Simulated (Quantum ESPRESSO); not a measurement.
# Energy-loss spectra of C at finite momentum

What would EELS show for C at finite q?

Method: DFT, PBE, plane waves with norm-conserving potentials (PseudoDojo), scalar-relativistic, Liouville-Lanczos linear response at finite momentum transfer, in Quantum ESPRESSO 7.5.

Report form: the programs' logs are mostly left out.

### Step 1. The structure

Symmetry: Fd-3m, No. 227, cubic system. Conventional cell: a = 3.567 Å, b = 3.567 Å, c = 3.567 Å, α = 90.00°, β = 90.00°, γ = 90.00°. Nearest to C lie 4 C at 1.54 Å.

### Step 2. Ground state

The self-consistent density comes first; it also tells whether there is a gap, which decides the occupations and the need for a Drude term.

This step: DFT, PBE, plane waves with norm-conserving potentials (PseudoDojo), scalar-relativistic, ground state (Quantum ESPRESSO 7.5).

scf.in

```
&control
  calculation = 'scf'
  prefix = 'x'
  outdir = './tmp'
  pseudo_dir = './'
  verbosity = 'high'
/
&system
  ibrav = 0
  nat = 2
  ntyp = 1
  ecutwfc = 70
  occupations = 'smearing'
  smearing = 'fd'
  degauss = 0.003675
  nbnd = 8
/
&electrons
  conv_thr = 1e-09
  electron_maxstep = 100
/
ATOMIC_SPECIES
  C 1.0 C.upf
CELL_PARAMETERS angstrom
  0.000000000000 1.783370000000 1.783370000000
  1.783370000000 0.000000000000 1.783370000000
  1.783370000000 1.783370000000 0.000000000000
ATOMIC_POSITIONS crystal
  C 0.750000000000 0.750000000000 0.750000000000
  C 0.500000000000 0.500000000000 0.500000000000
K_POINTS automatic
  11 11 11 0 0 0
```

Started as:

```bash
$ mpirun -n 4 pw.x -nk 4 -in scf.in
```

Elapsed: 1.5 s, on 4 MPI ranks of Arm Neoverse V2, shared host; peak memory 0.04 GiB; 5.6 s of CPU time.

This step gave:

* total energy: -24.07 Ry
* gap on the k-mesh: 4.181 eV
* direct gap on the mesh: 5.623 eV

There is a gap, 4.18 eV on this mesh (points off the mesh can give less).

### Step 3. Ground state with the final occupations

With the gap or the metal settled, the ground state is repeated with the fitting occupations, and the later steps take its density.

Edit scf.in of step 2 so:

```diff
@@ -12,6 +12,3 @@
   ecutwfc = 70
-  occupations = 'smearing'
-  smearing = 'fd'
-  degauss = 0.003675
-  nbnd = 8
+  occupations = 'fixed'
 /
```

Started as:

```bash
$ mpirun -n 4 pw.x -nk 4 -in scf.in
```

It took 1.4 s on 4 MPI ranks; peak memory 0.04 GiB; 5.1 s of CPU time.

### Step 4. Loss function, TDDFT

The inverse dielectric function at finite momentum is what electrons and inelastic X-rays measure.

This step: DFT, PBE, plane waves with norm-conserving potentials (PseudoDojo), scalar-relativistic, Liouville-Lanczos linear response at finite momentum transfer (Quantum ESPRESSO 7.5).

eels.in

```
&lr_input
  prefix = 'x'
  outdir = './tmp'
  restart = .false.
/
&lr_control
  calculator = 'lanczos'
  itermax = 300
  q1 = 0.12042
  q2 = 0.0
  q3 = 0.0
  approximation = 'TDDFT'
  pseudo_hermitian = .true.
/
```

spectrum.in

```
&lr_input
  prefix = 'x'
  outdir = './tmp'
  eels = .true.
  itermax0 = 300
  itermax = 20000
  extrapolation = 'osc'
  epsil = 0.02205
  units = 1
  start = 0.0
  end = 40
  increment = 0.08
/
```

Started as:

```bash
$ mpirun -n 4 turbo_eels.x -nk 4 -in eels.in
$ turbo_spectrum.x -in spectrum.in
```

Run time: 41 s. Hardware: 4 MPI ranks; peak memory 0.08 GiB; 2.7 min of CPU time.

This step gave:

```
f-sum rule violated by                                    : 35.66 %
centre of weight of the strongest loss peak in the window : 34.22 eV
```

|q| = 0.30 Å⁻¹. The momentum lies along (1.00, 0.00, 0.00); sum at mesh points, not converged in k. The loss function −Im 1/ε(q,E), q = 0.30 Å⁻¹ by energy loss; read off at these points:

| energy loss (eV) | loss function −Im 1/ε(q,E), q = 0.30 Å⁻¹ |
| --- | --- |
| 0 | 0 |
| 1 | 7.1e-4 |
| 2 | 0.00144 |
| 3 | 0.00225 |
| 4 | 0.00321 |
| 5 | 0.00451 |
| 6 | 0.00723 |
| 7 | 0.0200 |
| 8 | 0.0319 |
| 9 | 0.0423 |
| 10 | 0.0534 |
| 11 | 0.0663 |
| 12 | 0.0821 |
| 13 | 0.102 |
| 14 | 0.127 |
| 15 | 0.158 |
| 16 | 0.196 |
| 17 | 0.243 |
| 18 | 0.300 |
| 19 | 0.370 |
| 20 | 0.457 |
| 21 | 0.567 |
| 22 | 0.698 |
| 23 | 0.841 |
| 24 | 0.976 |
| 25 | 1.08 |
| 26 | 1.16 |
| 27 | 1.23 |
| 28 | 1.31 |
| 29 | 1.42 |
| 30 | 1.57 |
| 31 | 1.76 |
| 32 | 1.97 |
| 33 | 2.18 |
| 34 | 2.36 |
| 35 | 2.44 |
| 36 | 2.37 |
| 37 | 2.12 |
| 38 | 1.73 |
| 39 | 1.34 |
| 40 | 1.02 |

The loss function −Im 1/ε(q,E), q = 0.30 Å⁻¹ has its highest peak at 35.1 eV.

### Step 5. Loss function, RPA

At finite momentum transfer the loss function −Im 1/ε shows plasmons and single-particle transitions.

Edit eels.in of step 4 so:

```diff
@@ -11,3 +11,3 @@
   q3 = 0.0
-  approximation = 'TDDFT'
+  approximation = 'RPA_with_CLFE'
   pseudo_hermitian = .true.
```

spectrum.in is that of step 4.

Elapsed: 41 s, on 4 MPI ranks; peak memory 0.08 GiB.

Numbers from this step:

* f-sum rule violated by: 37.26 %

|q| = 0.30 Å⁻¹. The momentum lies along (1.00, 0.00, 0.00); sum at mesh points, not converged in k. Table of loss function −Im 1/ε(q,E), q = 0.30 Å⁻¹ by energy loss; read off at these points:

energy loss (eV), loss function −Im 1/ε(q,E), q = 0.30 Å⁻¹ and a bar from the least value:
```
      0.0       0.00 
      1.0       0.00 
      2.0       0.00 
      3.0       0.00 
      4.0       0.00 
      5.0       0.00 
      6.0       0.01 
      7.0       0.02 
      8.0       0.03 
      9.0       0.04 #
     10.0       0.05 #
     11.0       0.07 #
     12.0       0.08 #
     13.0       0.11 #
     14.0       0.13 ##
     15.0       0.17 ##
     16.0       0.21 ###
     17.0       0.26 ###
     18.0       0.31 ####
     19.0       0.37 #####
     20.0       0.45 ######
     21.0       0.54 #######
     22.0       0.64 #########
     23.0       0.77 ##########
     24.0       0.91 ############
     25.0       1.03 ##############
     26.0       1.14 ###############
     27.0       1.22 ################
     28.0       1.31 #################
     29.0       1.42 ###################
     30.0       1.56 #####################
     31.0       1.72 #######################
     32.0       1.89 #########################
     33.0       2.05 ###########################
     34.0       2.18 #############################
     35.0       2.25 ##############################
     35.4       2.26 ##############################
     36.0       2.23 ##############################
     37.0       2.08 ############################
     38.0       1.80 ########################
     39.0       1.45 ###################
     40.0       1.12 ###############
```

The loss function −Im 1/ε(q,E), q = 0.30 Å⁻¹ has its highest peak at 35.4 eV.

### Step 6. Results

```
centre of weight of the strongest loss peak in the window (loss function, TDDFT, q = 0.30 per Å) : 34.2 eV
```

**Reading.** At q = 0.30 Å⁻¹ the loss function has distinct maxima near 35.1 eV. Heights and fine structure depend on the k-mesh and the broadening typed, and on the length of the Lanczos chain. The window ends at 40 eV, and stronger loss can lie above it. Excitons are missing, and the PBE gap shifts the onset of loss.

[Machine, clock, banner and «Message from routine» lines are left out of the logs.]

[Logs are printed without paths, hosts, clocks, repeated set-up lines and the standing remarks that a program may print on its own settings, such as how far it seeks lower states.]

[Hosts, paths, dates, database ids (printed as entryN), source tags and the programs' standing remarks are cut or masked in the printed files.]
